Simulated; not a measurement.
## CdTe: what the settings do to the optical spectrum

Settings are changed, step by step, from a base run on CdTe. The cell comes from an older database entry, whose edges can differ from later determinations, mostly by under a per cent.

Main program and level: unnamed code; DFT, PBE, plane-wave PAW, default files, scalar-relativistic, independent-particle optical response without local fields.

Most raw output is cut from this account.

The database entry behind the starting cell differs from later determinations by our own check (an axis about 1.1 % short against later determinations), so it need not match the best structure at ambient conditions.

### Step 1. The structure

The structure is cubic, space group F-43m (No. 216). Conventional cell: a = 6.410 Å, b = 6.410 Å, c = 6.410 Å, α = 90.00°, β = 90.00°, γ = 90.00°. Te has 4 Cd at 2.78 Å nearest. Cd has 4 Te at 2.78 Å nearest. Farther neighbours and most contacts between anions are not listed.

### Step 2. Spectrum

With the density converged, the vertical transitions are summed over the zone.

input.yaml

```yaml
crystal:
  lattice:
    - [0.0, 3.205, 3.205]
    - [3.205, 0.0, 3.205]
    - [3.205, 3.205, 0.0]
  atoms:
    - { symbol: Te, position: [0.75, 0.75, 0.75] }
    - { symbol: Cd, position: [0.0, 0.0, 0.0] }
kpoints:
  mp_grid: { grid: [7, 7, 7] }
scf:
  occupations: { method: fixed }
hamiltonian:
  xc: pbe
  pseudopotentials: { kind: paw }
output:
  optics:
    e_range: [0, 14]
    de: 0.05
    sigma: 0.1
    nscf_kmesh: { grid: [6, 6, 6] }
    bands: { spectra_wanted_up_to: 14 }
```

The run is started by

```
> dft run input.yaml --threads 4 --pin off --max-ram 8192MiB --backend cpu --events-out ev --progress --plain --runs-dir out
```

It took 6.2 s on 4 threads of Arm Neoverse V2, shared host; peak memory 0.62 GiB; 22 s of CPU time.

Numbers from this step:

| Property | Result |
| --- | --- |
| electronic dielectric constant ε∞, mean over x, y and z (by symmetry where fewer were run) | 9.002 |
| absorption onset, first axis (α over 10⁴ cm⁻¹, or the direct gap if that lies higher) | 0.9508 eV |
| main peak of Im epsilon, first axis | 4.532 eV |
| photocurrent from vertical transitions in a film 500 nm thick on a perfect mirror (two passes), AM1.5G, no front reflection, all carriers collected | 48.82 mA/cm² |
| least direct gap on the mesh | 0.8728 eV |
| bands summed | 39 |
| spectra valid up to | 22.39 eV |
| program's estimate of the k-sum error in Im epsilon | 0.37 % |
| electrons in the f-sum | 15.11 |

The Im ε, any direction has structure finer than the step of the table below, so its rows give means over 0.5 eV, whole bins alone (the curve runs from 0 to 14 eV). Peaks (eV: height): 2.80: 9.83, 4.55: 22.3, 5.80: 10.8.

Table of Im ε, any direction by photon energy; means over each step:

photon energy (eV), Im ε, any direction and a bar:
```
      0.5        0.0 
      1.0        0.8 #
      1.5        1.6 ###
      2.0        2.4 ####
      2.5        5.6 ##########
      3.0        8.8 ###############
      3.5        7.2 ############
      4.0        7.7 #############
      4.5       17.5 ##############################
      5.0       10.2 #################
      5.5        7.5 #############
      6.0        8.9 ###############
      6.5        5.6 ##########
      7.0        4.1 #######
      7.5        3.0 #####
      8.0        2.0 ###
      8.5        1.7 ###
      9.0        1.5 ###
      9.5        1.2 ##
     10.0        1.0 ##
     10.5        1.0 ##
     11.0        0.9 ##
     11.5        0.9 ##
     12.0        0.6 #
     12.5        0.6 #
     13.0        0.8 #
     13.5        0.7 #
```

### Step 3. Scissors of 0.4 eV

The gap is opened by hand; the transitions move up and the static response falls.

input.yaml: that of step 2 with these lines changed.

```diff
@@ -20,2 +20,3 @@
     sigma: 0.1
+    scissors: 0.4
     nscf_kmesh: { grid: [6, 6, 6] }
```

Run time: 6 s. Hardware: 4 threads; peak memory 0.62 GiB; 22 s of CPU time.

This step gave:

```
electronic dielectric constant ε∞, mean over x, y and z (by symmetry where fewer were run)                                                          : 8.213
absorption onset, first axis (α over 10⁴ cm⁻¹, or the direct gap if that lies higher)                                                               : 1.309 eV
main peak of Im epsilon, first axis                                                                                                                 : 4.932 eV
photocurrent from vertical transitions in a film 500 nm thick on a perfect mirror (two passes), AM1.5G, no front reflection, all carriers collected : 34.80 mA/cm²
least direct gap on the mesh                                                                                                                        : 1.273 eV
bands summed                                                                                                                                        : 38
spectra valid up to                                                                                                                                 : 22.28 eV
electrons in the f-sum                                                                                                                              : 14.74
```

The Im ε has structure finer than the step of the table below, so its rows give means over 0.25 eV, whole bins alone (the curve runs from 0 to 14 eV). Peaks (eV: height): base run 2.800: 9.83, 4.550: 22.3, 5.800: 10.8; scissors of 0.4 eV 3.200: 9.83, 4.950: 22.3, 6.200: 10.8.

The runs together. The Im ε by photon energy; means over each step:

| photon energy (eV) | base run | scissors of 0.4 eV |
| --- | --- | --- |
| 0.50 | 2.6e-5 | 0 |
| 0.75 | 0.0748 | 0 |
| 1.00 | 0.796 | 0.00161 |
| 1.25 | 1.34 | 0.290 |
| 1.50 | 1.63 | 1.08 |
| 1.75 | 1.92 | 1.47 |
| 2.00 | 2.33 | 1.72 |
| 2.25 | 3.04 | 2.07 |
| 2.50 | 5.09 | 2.56 |
| 2.75 | 9.23 | 3.57 |
| 3.00 | 8.83 | 6.89 |
| 3.25 | 7.79 | 9.49 |
| 3.50 | 7.15 | 8.37 |
| 3.75 | 6.92 | 7.49 |
| 4.00 | 7.41 | 7.01 |
| 4.25 | 11.1 | 6.99 |
| 4.50 | 20.2 | 8.15 |
| 4.75 | 14.8 | 15.0 |
| 5.00 | 9.87 | 19.5 |
| 5.25 | 7.57 | 12.4 |
| 5.50 | 7.02 | 8.70 |
| 5.75 | 9.57 | 7.13 |
| 6.00 | 8.88 | 7.64 |
| 6.25 | 6.95 | 10.0 |
| 6.50 | 5.51 | 8.05 |
| 6.75 | 4.57 | 6.29 |
| 7.00 | 4.10 | 5.08 |
| 7.25 | 3.73 | 4.32 |
| 7.50 | 2.99 | 3.99 |
| 7.75 | 2.24 | 3.47 |
| 8.00 | 1.98 | 2.65 |
| 8.25 | 2.00 | 2.07 |
| 8.50 | 1.62 | 2.02 |
| 8.75 | 1.50 | 1.86 |
| 9.00 | 1.48 | 1.54 |
| 9.25 | 1.37 | 1.49 |
| 9.50 | 1.25 | 1.45 |
| 9.75 | 1.09 | 1.32 |
| 10.00 | 0.982 | 1.18 |
| 10.25 | 0.943 | 1.04 |
| 10.50 | 0.969 | 0.952 |
| 10.75 | 0.930 | 0.959 |
| 11.00 | 0.930 | 0.958 |
| 11.25 | 1.00 | 0.915 |
| 11.50 | 0.874 | 0.964 |
| 11.75 | 0.731 | 0.974 |
| 12.00 | 0.610 | 0.813 |
| 12.25 | 0.606 | 0.674 |
| 12.50 | 0.630 | 0.596 |
| 12.75 | 0.729 | 0.616 |
| 13.00 | 0.791 | 0.655 |
| 13.25 | 0.721 | 0.778 |
| 13.50 | 0.707 | 0.768 |
| 13.75 | 0.781 | 0.697 |

ε∞ goes from 9.00 to 8.21, the least direct gap goes from 0.873 to 1.27 eV, the onset goes from 0.951 to 1.31 eV and the main peak goes from 4.53 to 4.93 eV, at about the same cost.

### Step 4. Scissors of 0.8 eV

input.yaml: that of step 3 with these lines changed.

```diff
@@ -20,3 +20,3 @@
     sigma: 0.1
-    scissors: 0.4
+    scissors: 0.8
     nscf_kmesh: { grid: [6, 6, 6] }
```

Run time: 6.1 s. Hardware: 4 threads; peak memory 0.61 GiB; 22 s of CPU time.

Numbers from this step:

```
electronic dielectric constant ε∞, mean over x, y and z (by symmetry where fewer were run)                                                          : 7.596
absorption onset, first axis (α over 10⁴ cm⁻¹, or the direct gap if that lies higher)                                                               : 1.683 eV
main peak of Im epsilon, first axis                                                                                                                 : 5.332 eV
photocurrent from vertical transitions in a film 500 nm thick on a perfect mirror (two passes), AM1.5G, no front reflection, all carriers collected : 22.28 mA/cm²
least direct gap on the mesh                                                                                                                        : 1.673 eV
bands summed                                                                                                                                        : 37
spectra valid up to                                                                                                                                 : 22.19 eV
electrons in the f-sum                                                                                                                              : 14.32
```

The Im ε has structure finer than the step of the table below, so its rows give means over 0.25 eV, whole bins alone (the curve runs from 0 to 14 eV). Peaks (eV: height): base run 2.800: 9.83, 4.550: 22.3, 5.800: 10.8; scissors of 0.8 eV 3.600: 9.83, 5.350: 22.3, 6.600: 10.8.

The runs together. Table of Im ε by photon energy; means over each step:

| photon energy (eV) | base run | scissors of 0.8 eV |
| --- | --- | --- |
| 0.50 | 2.6e-5 | 0 |
| 0.75 | 0.0748 | 0 |
| 1.00 | 0.796 | 0 |
| 1.25 | 1.34 | 0 |
| 1.50 | 1.63 | 0.0274 |
| 1.75 | 1.92 | 0.623 |
| 2.00 | 2.33 | 1.27 |
| 2.25 | 3.04 | 1.58 |
| 2.50 | 5.09 | 1.85 |
| 2.75 | 9.23 | 2.24 |
| 3.00 | 8.83 | 2.85 |
| 3.25 | 7.79 | 4.43 |
| 3.50 | 7.15 | 8.67 |
| 3.75 | 6.92 | 9.09 |
| 4.00 | 7.41 | 7.97 |
| 4.25 | 11.1 | 7.25 |
| 4.50 | 20.2 | 6.93 |
| 4.75 | 14.8 | 7.21 |
| 5.00 | 9.87 | 9.78 |
| 5.25 | 7.57 | 19.0 |
| 5.50 | 7.02 | 16.4 |
| 5.75 | 9.57 | 10.6 |
| 6.00 | 8.88 | 7.88 |
| 6.25 | 6.95 | 6.96 |
| 6.50 | 5.51 | 8.95 |
| 6.75 | 4.57 | 9.36 |
| 7.00 | 4.10 | 7.31 |
| 7.25 | 3.73 | 5.75 |
| 7.50 | 2.99 | 4.72 |
| 7.75 | 2.24 | 4.16 |
| 8.00 | 1.98 | 3.84 |
| 8.25 | 2.00 | 3.16 |
| 8.50 | 1.62 | 2.36 |
| 8.75 | 1.50 | 1.99 |
| 9.00 | 1.48 | 2.03 |
| 9.25 | 1.37 | 1.69 |
| 9.50 | 1.25 | 1.51 |
| 9.75 | 1.09 | 1.49 |
| 10.00 | 0.982 | 1.40 |
| 10.25 | 0.943 | 1.27 |
| 10.50 | 0.969 | 1.12 |
| 10.75 | 0.930 | 1.00 |
| 11.00 | 0.930 | 0.940 |
| 11.25 | 1.00 | 0.969 |
| 11.50 | 0.874 | 0.940 |
| 11.75 | 0.731 | 0.919 |
| 12.00 | 0.610 | 0.996 |
| 12.25 | 0.606 | 0.909 |
| 12.50 | 0.630 | 0.759 |
| 12.75 | 0.729 | 0.626 |
| 13.00 | 0.791 | 0.601 |
| 13.25 | 0.721 | 0.624 |
| 13.50 | 0.707 | 0.701 |
| 13.75 | 0.781 | 0.795 |

ε∞ goes from 9.00 to 7.60, the least direct gap goes from 0.873 to 1.67 eV, the onset goes from 0.951 to 1.68 eV and the main peak goes from 4.53 to 5.33 eV, at about the same cost.

### Step 5. Scissors of 1.2 eV

A scissors shift moves all empty bands up rigidly, as a cheap stand-in for the quasiparticle correction.

input.yaml: that of step 4 with these lines changed.

```diff
@@ -20,3 +20,3 @@
     sigma: 0.1
-    scissors: 0.8
+    scissors: 1.2
     nscf_kmesh: { grid: [6, 6, 6] }
```

Run time: 6 s. Hardware: 4 threads; peak memory 0.61 GiB; 22 s of CPU time.

This step gave:

- electronic dielectric constant ε∞, mean over x, y and z (by symmetry where fewer were run): 7.093
- absorption onset, first axis (α over 10⁴ cm⁻¹, or the direct gap if that lies higher): 2.073 eV
- main peak of Im epsilon, first axis: 5.732 eV
- photocurrent from vertical transitions in a film 500 nm thick on a perfect mirror (two passes), AM1.5G, no front reflection, all carriers collected: 12.59 mA/cm²
- least direct gap on the mesh: 2.073 eV
- spectra valid up to: 22.59 eV

The Im ε has structure finer than the step of the table below, so its rows give means over 0.25 eV, whole bins alone (the curve runs from 0 to 14 eV). Peaks (eV: height): base run 2.800: 9.83, 4.550: 22.3, 5.800: 10.8; scissors of 1.2 eV 4.000: 9.83, 5.750: 22.3, 7.000: 10.8.

The runs together. Table of Im ε by photon energy; means over each step:

| photon energy (eV) | base run | scissors of 1.2 eV |
| --- | --- | --- |
| 0.50 | 2.6e-5 | 0 |
| 0.75 | 0.0748 | 0 |
| 1.00 | 0.796 | 0 |
| 1.25 | 1.34 | 0 |
| 1.50 | 1.63 | 0 |
| 1.75 | 1.92 | 2.4e-4 |
| 2.00 | 2.33 | 0.161 |
| 2.25 | 3.04 | 0.947 |
| 2.50 | 5.09 | 1.41 |
| 2.75 | 9.23 | 1.67 |
| 3.00 | 8.83 | 2.00 |
| 3.25 | 7.79 | 2.44 |
| 3.50 | 7.15 | 3.28 |
| 3.75 | 6.92 | 5.93 |
| 4.00 | 7.41 | 9.49 |
| 4.25 | 11.1 | 8.59 |
| 4.50 | 20.2 | 7.64 |
| 4.75 | 14.8 | 7.07 |
| 5.00 | 9.87 | 6.94 |
| 5.25 | 7.57 | 7.71 |
| 5.50 | 7.02 | 12.9 |
| 5.75 | 9.57 | 20.3 |
| 6.00 | 8.88 | 13.5 |
| 6.25 | 6.95 | 9.24 |
| 6.50 | 5.51 | 7.32 |
| 6.75 | 4.57 | 7.23 |
| 7.00 | 4.10 | 9.96 |
| 7.25 | 3.73 | 8.44 |
| 7.50 | 2.99 | 6.61 |
| 7.75 | 2.24 | 5.29 |
| 8.00 | 1.98 | 4.44 |
| 8.25 | 2.00 | 4.05 |
| 8.50 | 1.62 | 3.61 |
| 8.75 | 1.50 | 2.81 |
| 9.00 | 1.48 | 2.14 |
| 9.25 | 1.37 | 2.00 |
| 9.50 | 1.25 | 1.94 |
| 9.75 | 1.09 | 1.57 |
| 10.00 | 0.982 | 1.50 |
| 10.25 | 0.943 | 1.47 |
| 10.50 | 0.969 | 1.35 |
| 10.75 | 0.930 | 1.21 |
| 11.00 | 0.930 | 1.07 |
| 11.25 | 1.00 | 0.965 |
| 11.50 | 0.874 | 0.951 |
| 11.75 | 0.731 | 0.965 |
| 12.00 | 0.610 | 0.921 |
| 12.25 | 0.606 | 0.945 |
| 12.50 | 0.630 | 0.994 |
| 12.75 | 0.729 | 0.842 |
| 13.00 | 0.791 | 0.702 |
| 13.25 | 0.721 | 0.600 |
| 13.50 | 0.707 | 0.611 |
| 13.75 | 0.781 | 0.640 |

ε∞ goes from 9.00 to 7.09, the least direct gap goes from 0.873 to 2.07 eV, the onset goes from 0.951 to 2.07 eV and the main peak goes from 4.53 to 5.73 eV, at about the same cost.

### Step 6. Scissors of 1.6 eV

input.yaml: that of step 5 with these lines changed.

```diff
@@ -20,3 +20,3 @@
     sigma: 0.1
-    scissors: 1.2
+    scissors: 1.6
     nscf_kmesh: { grid: [6, 6, 6] }
```

Run time: 5.9 s. Hardware: 4 threads; peak memory 0.61 GiB; 21 s of CPU time.

Read-outs, printed or worked out from the files:

| Quantity | Value |
| --- | --- |
| electronic dielectric constant ε∞, mean over x, y and z (by symmetry where fewer were run) | 6.671 |
| absorption onset, first axis (α over 10⁴ cm⁻¹, or the direct gap if that lies higher) | 2.473 eV |
| main peak of Im epsilon, first axis | 6.132 eV |
| photocurrent from vertical transitions in a film 500 nm thick on a perfect mirror (two passes), AM1.5G, no front reflection, all carriers collected | 6.352 mA/cm² |
| least direct gap on the mesh | 2.473 eV |
| bands summed | 36 |
| spectra valid up to | 22.20 eV |
| electrons in the f-sum | 13.92 |

The Im ε has structure finer than the step of the table below, so its rows give means over 0.25 eV, whole bins alone (the curve runs from 0 to 14 eV). Peaks (eV: height): base run 2.800: 9.83, 4.550: 22.3, 5.800: 10.8; scissors of 1.6 eV 4.400: 9.83, 6.150: 22.3, 7.400: 10.8.

The runs together. Table of Im ε by photon energy; means over each step:

| photon energy (eV) | base run | scissors of 1.6 eV |
| --- | --- | --- |
| 0.50 | 2.6e-5 | 0 |
| 0.75 | 0.0748 | 0 |
| 1.00 | 0.796 | 0 |
| 1.25 | 1.34 | 0 |
| 1.50 | 1.63 | 0 |
| 1.75 | 1.92 | 0 |
| 2.00 | 2.33 | 0 |
| 2.25 | 3.04 | 0.00768 |
| 2.50 | 5.09 | 0.448 |
| 2.75 | 9.23 | 1.18 |
| 3.00 | 8.83 | 1.53 |
| 3.25 | 7.79 | 1.78 |
| 3.50 | 7.15 | 2.15 |
| 3.75 | 6.92 | 2.69 |
| 4.00 | 7.41 | 3.94 |
| 4.25 | 11.1 | 7.85 |
| 4.50 | 20.2 | 9.32 |
| 4.75 | 14.8 | 8.16 |
| 5.00 | 9.87 | 7.37 |
| 5.25 | 7.57 | 6.96 |
| 5.50 | 7.02 | 7.08 |
| 5.75 | 9.57 | 8.82 |
| 6.00 | 8.88 | 17.2 |
| 6.25 | 6.95 | 18.1 |
| 6.50 | 5.51 | 11.5 |
| 6.75 | 4.57 | 8.26 |
| 7.00 | 4.10 | 7.01 |
| 7.25 | 3.73 | 8.24 |
| 7.50 | 2.99 | 9.79 |
| 7.75 | 2.24 | 7.68 |
| 8.00 | 1.98 | 6.01 |
| 8.25 | 2.00 | 4.89 |
| 8.50 | 1.62 | 4.23 |
| 8.75 | 1.50 | 3.92 |
| 9.00 | 1.48 | 3.32 |
| 9.25 | 1.37 | 2.49 |
| 9.50 | 1.25 | 2.02 |
| 9.75 | 1.09 | 2.04 |
| 10.00 | 0.982 | 1.77 |
| 10.25 | 0.943 | 1.52 |
| 10.50 | 0.969 | 1.49 |
| 10.75 | 0.930 | 1.42 |
| 11.00 | 0.930 | 1.30 |
| 11.25 | 1.00 | 1.15 |
| 11.50 | 0.874 | 1.02 |
| 11.75 | 0.731 | 0.943 |
| 12.00 | 0.610 | 0.966 |
| 12.25 | 0.606 | 0.950 |
| 12.50 | 0.630 | 0.914 |
| 12.75 | 0.729 | 0.982 |
| 13.00 | 0.791 | 0.944 |
| 13.25 | 0.721 | 0.786 |
| 13.50 | 0.707 | 0.648 |
| 13.75 | 0.781 | 0.597 |

ε∞ goes from 9.00 to 6.67, the least direct gap goes from 0.873 to 2.47 eV, the onset goes from 0.951 to 2.47 eV and the main peak goes from 4.53 to 6.13 eV, at about the same cost.

### Step 7. Scissors of 2 eV

input.yaml: that of step 6 with these lines changed.

```diff
@@ -20,3 +20,3 @@
     sigma: 0.1
-    scissors: 1.6
+    scissors: 2.0
     nscf_kmesh: { grid: [6, 6, 6] }
```

Elapsed: 5.8 s, on 4 threads; peak memory 0.62 GiB; 21 s of CPU time.

Numbers from this step:

| Item | Value |
| --- | --- |
| electronic dielectric constant ε∞, mean over x, y and z (by symmetry where fewer were run) | 6.312 |
| absorption onset, first axis (α over 10⁴ cm⁻¹, or the direct gap if that lies higher) | 2.873 eV |
| main peak of Im epsilon, first axis | 6.532 eV |
| photocurrent from vertical transitions in a film 500 nm thick on a perfect mirror (two passes), AM1.5G, no front reflection, all carriers collected | 2.534 mA/cm² |
| least direct gap on the mesh | 2.873 eV |
| spectra valid up to | 22.60 eV |

The Im ε has structure finer than the step of the table below, so its rows give means over 0.5 eV, whole bins alone (the curve runs from 0 to 14 eV). Peaks (eV: height): base run 2.80: 9.83, 4.55: 22.3, 5.80: 10.8; scissors of 2 eV 4.80: 9.82, 6.55: 22.3, 7.80: 10.8.

The runs together. The Im ε by photon energy; means over each step:

| photon energy (eV) | base run | scissors of 2 eV |
| --- | --- | --- |
| 0.5 | 0.00139 | 0 |
| 1.0 | 0.750 | 0 |
| 1.5 | 1.62 | 0 |
| 2.0 | 2.37 | 0 |
| 2.5 | 5.56 | 0.00138 |
| 3.0 | 8.85 | 0.748 |
| 3.5 | 7.20 | 1.62 |
| 4.0 | 7.72 | 2.37 |
| 4.5 | 17.5 | 5.56 |
| 5.0 | 10.2 | 8.85 |
| 5.5 | 7.47 | 7.20 |
| 6.0 | 8.92 | 7.72 |
| 6.5 | 5.56 | 17.5 |
| 7.0 | 4.12 | 10.2 |
| 7.5 | 2.98 | 7.47 |
| 8.0 | 2.04 | 8.92 |
| 8.5 | 1.67 | 5.56 |
| 9.0 | 1.46 | 4.12 |
| 9.5 | 1.24 | 2.98 |
| 10.0 | 0.989 | 2.04 |
| 10.5 | 0.959 | 1.67 |
| 11.0 | 0.943 | 1.46 |
| 11.5 | 0.880 | 1.24 |
| 12.0 | 0.628 | 0.989 |
| 12.5 | 0.641 | 0.959 |
| 13.0 | 0.774 | 0.943 |
| 13.5 | 0.723 | 0.880 |

ε∞ goes from 9.00 to 6.31, the least direct gap goes from 0.873 to 2.87 eV, the onset goes from 0.951 to 2.87 eV and the main peak goes from 4.53 to 6.53 eV, at about the same cost.

### Step 8. Cost and result

Times are for 4 threads of Arm Neoverse V2, shared host. The series side by side:

| no. | run | least direct gap on the mesh (eV) | absorption onset, first axis (α over 10⁴ cm⁻¹, or the direct gap if that lies higher) (eV) | electronic dielectric constant ε∞, mean over x, y and z (by symmetry where fewer were run) | main peak of Im epsilon, first axis (eV) | time | memory (GiB) |
| --- | --- | --- | --- | --- | --- | --- | --- |
| 1 | spectrum | 0.8728 | 0.9508 | 9.002 | 4.532 | 6.2 s | 0.62 |
| 2 | scissors of 0.4 eV | 1.273 | 1.309 | 8.213 | 4.932 | 6 s | 0.62 |
| 3 | scissors of 0.8 eV | 1.673 | 1.683 | 7.596 | 5.332 | 6.1 s | 0.61 |
| 4 | scissors of 1.2 eV | 2.073 | 2.073 | 7.093 | 5.732 | 6 s | 0.61 |
| 5 | scissors of 1.6 eV | 2.473 | 2.473 | 6.671 | 6.132 | 5.9 s | 0.61 |
| 6 | scissors of 2 eV | 2.873 | 2.873 | 6.312 | 6.532 | 5.8 s | 0.62 |

### Step 9. What came out

```yaml
electronic_dielectric_constant_eps_infinity_mean_over_x_y_and_z_by_symmetry_where_fewer_were_run_independent_particles: 9.00
absorption_onset_first_axis_alpha_over_1e4_cm_minus1_or_the_direct_gap_if_that_lies_higher: 0.951 eV
main_peak_of_im_epsilon_first_axis: 4.53 eV
photocurrent_from_vertical_transitions_in_a_film_500_nm_thick_on_a_perfect_mirror_two_passes_am1p5g_no_front_reflection_all_carriers_collected: 48.8 mA/cm²
```

**Reading.** ε∞ moves most in “scissors of 2 eV” (-30 %), “scissors of 1.6 eV” (-26 %) and “scissors of 1.2 eV” (-21 %). The absorption coefficient passes 10⁴ cm⁻¹ at 0.95 eV, in the infrared, so it absorbs across the visible. Across the runs of step 8 the least direct gap on the mesh runs from 0.873 eV (spectrum) to 2.87 eV (scissors of 2 eV). Excitons and phonon-assisted transitions are missing, and so are local fields; PBE gaps are as a rule too small, which pulls the onset down and ε∞ up. In the base run ε includes the program's bounded estimate of what the bands above those summed add. Spin-orbit coupling is left out although heavy atoms are present.

[Logs are printed without paths, hosts, clocks, repeated set-up lines and the standing remarks that a program may print on its own settings, such as how far it seeks lower states.]

[Hosts, paths, dates, database ids (printed as entryN), source tags and the programs' standing remarks are cut or masked in the printed files.]
